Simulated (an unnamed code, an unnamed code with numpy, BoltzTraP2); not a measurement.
# Carriers in BN, part 3 of 4

Aim: where do the bands of BN have their extrema, how heavy are electrons and holes, and what Seebeck coefficient follows?

unnamed code; DFT LDA, scalar-relativistic, plane waves, PAW.

So far, gap on the ground-state mesh (eV): step 2 (a first look on a coarse mesh) 3.63; step 3 (relaxing the structure) 3.40; step 4 (tighter thresholds) 3.40; step 5 (bands over the whole zone) 3.40.

### Step 9. Transport from the interpolated bands

Boltzmann transport with one relaxation time: doping only moves the chemical potential, and τ drops out of the Seebeck and Hall coefficients.

This step: DFT LDA, scalar-relativistic, plane waves, PAW (unnamed code with numpy post-processing).

Numbers from this step:

- hole density-of-states mass at 300 K: 1.37 m_e, all valleys
- electron density-of-states mass at 300 K: 0.708 m_e, all valleys; rough where light
- gap used: 3.273 eV

Rigid bands, constant relaxation time; rows that the mesh does not resolve are left out. Transport, by row, the first 40 of 42 rows:

```
T (K)  doping (cm^-3, + holes)  mu - E_VBM (eV)  S x (uV/K)  S y (uV/K)  S z (uV/K)  sigma/tau x (1/(Ω m s))  sigma/tau y (1/(Ω m s))  sigma/tau z (1/(Ω m s))  kappa_e/tau x (W/(m K s))  kappa_e/tau y (W/(m K s))  kappa_e/tau z (W/(m K s))  S² sigma/tau x (W/(m K² s))  S² sigma/tau y (W/(m K² s))  S² sigma/tau z (W/(m K² s))  R_H, B along z (cm³/C)  Lorenz number (1e-8 V²/K²)  conductivity mass (m_e)  minority/majority carriers  mean S with tau ~ 1/DOS (uV/K)
  300                 -1.00e21            3.723       -14.5       -25.6       -25.9                  7.17e18                  3.31e19                  1.14e20                    5.08e13                    2.41e14                    8.41e14                       1.51e9                      2.18e10                      7.63e10                -0.00638                        2.45                    0.548                    1.20e-64                              -8
  300                 -3.00e20            3.488       -44.9       -50.9       -51.4                  2.95e18                  1.07e19                  3.68e19                    2.05e13                    7.55e13                    2.58e14                       5.96e9                      2.78e10                      9.73e10                 -0.0209                        2.34                    0.502                    3.40e-60                           -30.7
  300                  1.00e17            0.155       762.3       758.8       764.3                  3.38e15                  1.44e15                  3.94e15                    1.93e10                     8.07e9                    2.28e10                       1.96e9                       8.28e8                       2.30e9                      55                        1.91                    0.966                    6.30e-51                           713.7
  300                  1.00e18           0.0953         564       560.5         566                  3.38e16                  1.44e16                  3.94e16                    1.93e11                    8.07e10                    2.29e11                      1.07e10                       4.52e9                      1.26e10                     5.5                        1.91                    0.966                    6.30e-53                           515.5
  300                  3.00e18           0.0666       469.6       466.2       471.7                  1.01e17                  4.31e16                  1.18e17                    5.81e11                    2.42e11                    6.87e11                      2.23e10                       9.37e9                      2.63e10                    1.83                        1.92                    0.966                    6.90e-54                           421.3
  300                  1.00e19           0.0343       366.9       363.5         369                  3.38e17                  1.44e17                  3.94e17                    1.95e12                    8.12e11                    2.30e12                      4.55e10                      1.90e10                      5.36e10                   0.548                        1.93                    0.966                    5.90e-55                           319.2
  300                  3.00e19           0.0027       275.2       271.8       277.2                  1.01e18                  4.30e17                  1.18e18                    5.92e12                    2.47e12                    6.99e12                      7.67e10                      3.17e10                      9.10e10                   0.181                        1.95                    0.966                    5.80e-56                           229.2
  300                  1.00e20          -0.0393       180.9       177.8       182.9                  3.38e18                  1.42e18                  3.97e18                    2.06e13                    8.51e12                    2.43e13                      1.10e11                      4.49e10                      1.33e11                  0.0526                        2.03                    0.965                    3.40e-57                           139.6
  300                  3.00e20          -0.0964         109       106.5       110.4                  1.01e19                  4.18e18                  1.20e19                    6.61e13                    2.70e13                    7.88e13                      1.20e11                      4.74e10                      1.47e11                  0.0161                        2.18                    0.964                    1.30e-58                            75.1
  300                  1.00e21          -0.2089        58.5        54.5        58.5                  3.33e19                  1.33e19                  4.05e19                    2.43e14                    9.37e13                    2.88e14                      1.14e11                      3.96e10                      1.38e11                 0.00366                        2.39                     0.97                    4.90e-61                            30.6
  600                 -1.00e21            3.715       -30.8       -50.7       -51.8                  6.91e18                  3.27e19                  1.14e20                    9.35e13                    4.63e14                    1.61e15                       6.57e9                      8.42e10                      3.05e11                -0.00642                        2.36                    0.552                    8.70e-33                           -17.8
  600                 -3.00e20            3.477       -84.6       -97.1       -97.6                  2.84e18                  1.06e19                  3.64e19                    3.48e13                    1.40e14                    4.80e14                      2.03e10                      1.00e11                      3.47e11                  -0.021                        2.19                    0.509                    2.90e-30                             -61
  600                 -1.00e20            3.354      -152.5      -164.6        -165                  1.06e18                  3.63e18                  1.24e19                    1.19e13                    4.42e13                    1.52e14                      2.45e10                      9.83e10                      3.38e11                 -0.0627                        2.03                    0.495                    9.40e-29                          -120.5
  600                 -3.00e19            3.265      -244.1      -256.6      -256.6                  3.32e17                  1.10e18                  3.75e18                    3.53e12                    1.27e13                    4.39e13                      1.98e10                      7.22e10                      2.47e11                  -0.209                        1.94                     0.49                    1.70e-27                          -207.4
  600                 -1.00e19              3.2        -335      -347.7      -347.4                  1.12e17                  3.66e17                  1.25e18                    1.17e12                    4.18e12                    1.44e13                      1.26e10                      4.43e10                      1.51e11                  -0.627                         1.9                    0.488                    1.80e-26                          -296.5
  600                 -3.00e18            3.135      -437.4      -450.1      -449.8                  3.38e16                  1.10e17                  3.76e17                    3.50e11                    1.25e12                    4.31e12                       6.48e9                      2.23e10                      7.62e10                   -2.09                        1.89                    0.487                    2.10e-25                          -398.2
  600                 -1.00e18            3.078      -531.6      -544.4      -544.1                  1.13e16                  3.66e16                  1.26e17                    1.16e11                    4.15e11                    1.43e12                       3.19e9                      1.09e10                      3.72e10                   -6.27                        1.89                    0.487                    1.90e-24                          -492.3
  600                 -1.00e17            2.958      -729.9      -742.7      -742.3                  1.13e15                  3.66e15                  1.26e16                    1.16e10                    4.15e10                    1.43e11                       6.03e8                       2.02e9                       6.92e9                   -62.7                        1.89                    0.487                    2.00e-22                          -690.4
  600                  1.00e17            0.374       860.1       853.9       861.8                  3.37e15                  1.39e15                  3.99e15                    4.13e10                    1.58e10                    4.88e10                       2.49e9                       1.01e9                       2.97e9                      47                        2.02                    0.966                    2.00e-22                           803.9
  600                  1.00e18           0.2548       661.7       655.5       663.4                  3.37e16                  1.39e16                  3.99e16                    4.13e11                    1.58e11                    4.88e11                      1.48e10                       5.95e9                      1.76e10                     4.7                        2.02                    0.966                    2.00e-24                           605.6
  600                  3.00e18           0.1978       567.2       560.9       568.9                  1.01e17                  4.16e16                  1.20e17                    1.24e12                    4.76e11                    1.46e12                      3.25e10                      1.31e10                      3.88e10                    1.56                        2.02                    0.966                    2.20e-25                           511.1
  600                  1.00e19           0.1348       463.9       457.6       465.5                  3.37e17                  1.38e17                  3.99e17                    4.14e12                    1.59e12                    4.89e12                      7.25e10                      2.90e10                      8.66e10                   0.468                        2.02                    0.966                    1.90e-26                           407.9
  600                  3.00e19           0.0759       370.3         364       371.9                  1.01e18                  4.15e17                  1.20e18                    1.25e13                    4.78e12                    1.47e13                      1.39e11                      5.50e10                      1.66e11                   0.155                        2.03                    0.966                    2.00e-27                           314.8
  600                  1.00e20           0.0062       270.6       264.2         272                  3.37e18                  1.38e18                  4.00e18                    4.24e13                    1.61e13                    5.00e13                      2.47e11                      9.60e10                      2.96e11                  0.0453                        2.07                    0.966                    1.60e-28                           216.2
  600                  3.00e20          -0.0708       186.6       179.7       187.5                  1.01e19                  4.07e18                  1.21e19                    1.32e14                    4.97e13                    1.56e14                      3.52e11                      1.31e11                      4.24e11                   0.014                        2.15                    0.967                    1.20e-29                           134.2
  600                  1.00e21          -0.1946       114.4       104.8       113.7                  3.36e19                  1.30e19                  4.04e19                    4.78e14                    1.72e14                    5.65e14                      4.40e11                      1.43e11                      5.22e11                  0.0032                        2.33                    0.972                    3.30e-31                            62.7
  900                 -1.00e21            3.701       -59.2       -75.3         -77                  6.67e18                  3.21e19                  1.12e20                    1.68e14                    6.58e14                    2.31e15                      2.34e10                      1.82e11                      6.62e11                 -0.0064                        2.32                    0.562                    5.30e-22                           -29.1
  900                 -3.00e20            3.457      -117.9        -136      -136.9                  2.68e18                  1.04e19                  3.58e19                    4.67e13                    1.97e14                    6.84e14                      3.72e10                      1.93e11                      6.72e11                 -0.0211                        2.11                    0.518                    4.10e-20                             -89
  900                 -1.00e20            3.317      -196.1      -213.2      -213.9                  9.81e17                  3.56e18                  1.22e19                    1.56e13                    6.35e13                    2.20e14                      3.77e10                      1.62e11                      5.58e11                 -0.0631                        1.98                    0.505                    7.50e-19                          -161.8
  900                 -3.00e19            3.203      -293.1        -310      -310.6                  3.06e17                  1.08e18                  3.68e18                    4.66e12                    1.87e13                    6.46e13                      2.62e10                      1.03e11                      3.55e11                   -0.21                        1.93                    0.501                    1.10e-17                            -256
  900                 -1.00e19            3.111      -385.7      -402.6      -403.1                  1.03e17                  3.59e17                  1.23e18                    1.55e12                    6.17e12                    2.14e13                      1.53e10                      5.82e10                      2.00e11                   -0.63                        1.91                    0.499                    1.10e-16                          -347.6
  900                 -3.00e18            3.016      -488.7      -505.6        -506                  3.10e16                  1.08e17                  3.70e17                    4.64e11                    1.85e12                    6.40e12                       7.41e9                      2.76e10                      9.47e10                    -2.1                         1.9                    0.499                    1.20e-15                          -450.3
  900                 -1.00e18             2.93      -583.2      -600.1      -600.5                  1.04e16                  3.60e16                  1.23e17                    1.55e11                    6.15e11                    2.13e12                       3.52e9                      1.29e10                      4.44e10                    -6.3                         1.9                    0.499                    1.10e-14                          -544.7
  900                 -1.00e17            2.751      -781.5      -798.4      -798.8                  1.04e15                  3.60e15                  1.23e16                    1.55e10                    6.15e10                    2.13e11                       6.33e8                       2.29e9                       7.86e9                     -63                         1.9                    0.499                    1.10e-12                            -743
  900                  1.00e17           0.6164       924.8         913       924.9                  3.37e15                  1.33e15                  4.01e15                    6.59e10                    2.31e10                    7.69e10                       2.88e9                       1.11e9                       3.43e9                    38.6                        2.12                    0.971                    1.10e-12                             857
  900                  1.00e18           0.4378       726.4       714.6       726.5                  3.37e16                  1.33e16                  4.01e16                    6.59e11                    2.32e11                    7.69e11                      1.78e10                       6.78e9                      2.12e10                    3.86                        2.12                    0.971                    1.10e-14                           658.6
  900                  3.00e18           0.3524       631.8         620       631.9                  1.01e17                  3.98e16                  1.20e17                    1.98e12                    6.95e11                    2.31e12                      4.03e10                      1.53e10                      4.80e10                    1.29                        2.12                    0.971                    1.20e-15                             564
  900                  1.00e19           0.2585       528.3       516.5       528.4                  3.37e17                  1.33e17                  4.01e17                    6.59e12                    2.32e12                    7.70e12                      9.40e10                      3.54e10                      1.12e11                   0.385                        2.12                    0.971                    1.10e-16                           460.6
  900                  3.00e19           0.1717       434.3       422.5       434.4                  1.01e18                  3.98e17                  1.20e18                    1.98e13                    6.96e12                    2.31e13                      1.91e11                      7.10e10                      2.27e11                   0.127                        2.13                    0.972                    1.20e-17                           366.7
  900                  1.00e20           0.0727       333.1         321       332.9                  3.37e18                  1.32e18                  4.01e18                    6.65e13                    2.33e13                    7.77e13                      3.73e11                      1.36e11                      4.45e11                  0.0373                        2.14                    0.972                    1.00e-18                           265.7
```

Mean of the diagonal. The Seebeck coefficient by p-type doping:

```
p-type doping (cm^-3)  300 K (μV/K)  600 K (μV/K)  900 K (μV/K)
               1.0e17           762           859           921
               1.0e18           564           660           722
               3.0e18           469           566           628
               1.0e19           366           462           524
               3.0e19           275           369           430
               1.0e20           180           269           329
               3.0e20           109           185           241
               1.0e21          57.2           111           157
```

The density of states has structure finer than the step of the table below, so its rows give means over 0.25 eV, whole bins alone (the curve runs from -1.5 to 4.74 eV). Peaks (eV: height): -1.220: 0.76, 4.580: 0.74.

The density of states by energy, zero at the valence-band maximum; means over each step:

```
energy (eV)  density of states (states/eV/cell)
      -1.25                               0.673
      -1.00                               0.558
      -0.75                               0.438
      -0.50                               0.369
      -0.25                               0.168
       0.00                              0.0298
       0.25                                   0
       0.50                                   0
       0.75                                   0
       1.00                                   0
       1.25                                   0
       1.50                                   0
       1.75                                   0
       2.00                                   0
       2.25                                   0
       2.50                                   0
       2.75                                   0
       3.00                                   0
       3.25                             0.00660
       3.50                              0.0391
       3.75                              0.0742
       4.00                               0.137
       4.25                               0.295
       4.50                               0.680
```

Settings: bands on 12×12×12 points, 1688 star functions (5 a point), sums on 77×77×77; no shift of the gap.

The thermal density-of-states mass of electrons, 0.71 mₑ, agrees with 0.72 mₑ from the curvature and the valley count.

Measured cost of this study's runs, whether or not they are used above (unnamed code, LDA, BN, 2 atoms, cutoff 420 eV), all on 2 threads of Arm Neoverse V2, shared host:

| run | k-mesh | dense mesh | runs | wall time |
| --- | --- | --- | --- | --- |
| SCF | 8×8×8 | – | 1 | 0.82 s |
| cell relaxation | 12×12×12 | – | 2 | 7.5 to 32 s each |
| SCF, dense-mesh levels and bands, from a saved state | 12×12×12 | 12×12×12 | 1 | 4.7 s |
| SCF and states at listed k-points, from a saved state | 12×12×12 | – | 3 | 3.1 to 3.9 s each |

(Continued in part 4 of 4.)

[Launcher and loader lines and one remark on files are left out of these logs.]

[Logs are printed without paths, hosts, clocks, repeated set-up lines and the standing remarks that a program may print on its own settings, such as how far it seeks lower states.]

[Hosts, paths, dates, database ids (printed as entryN), source tags and the programs' standing remarks are cut or masked in the printed files.]
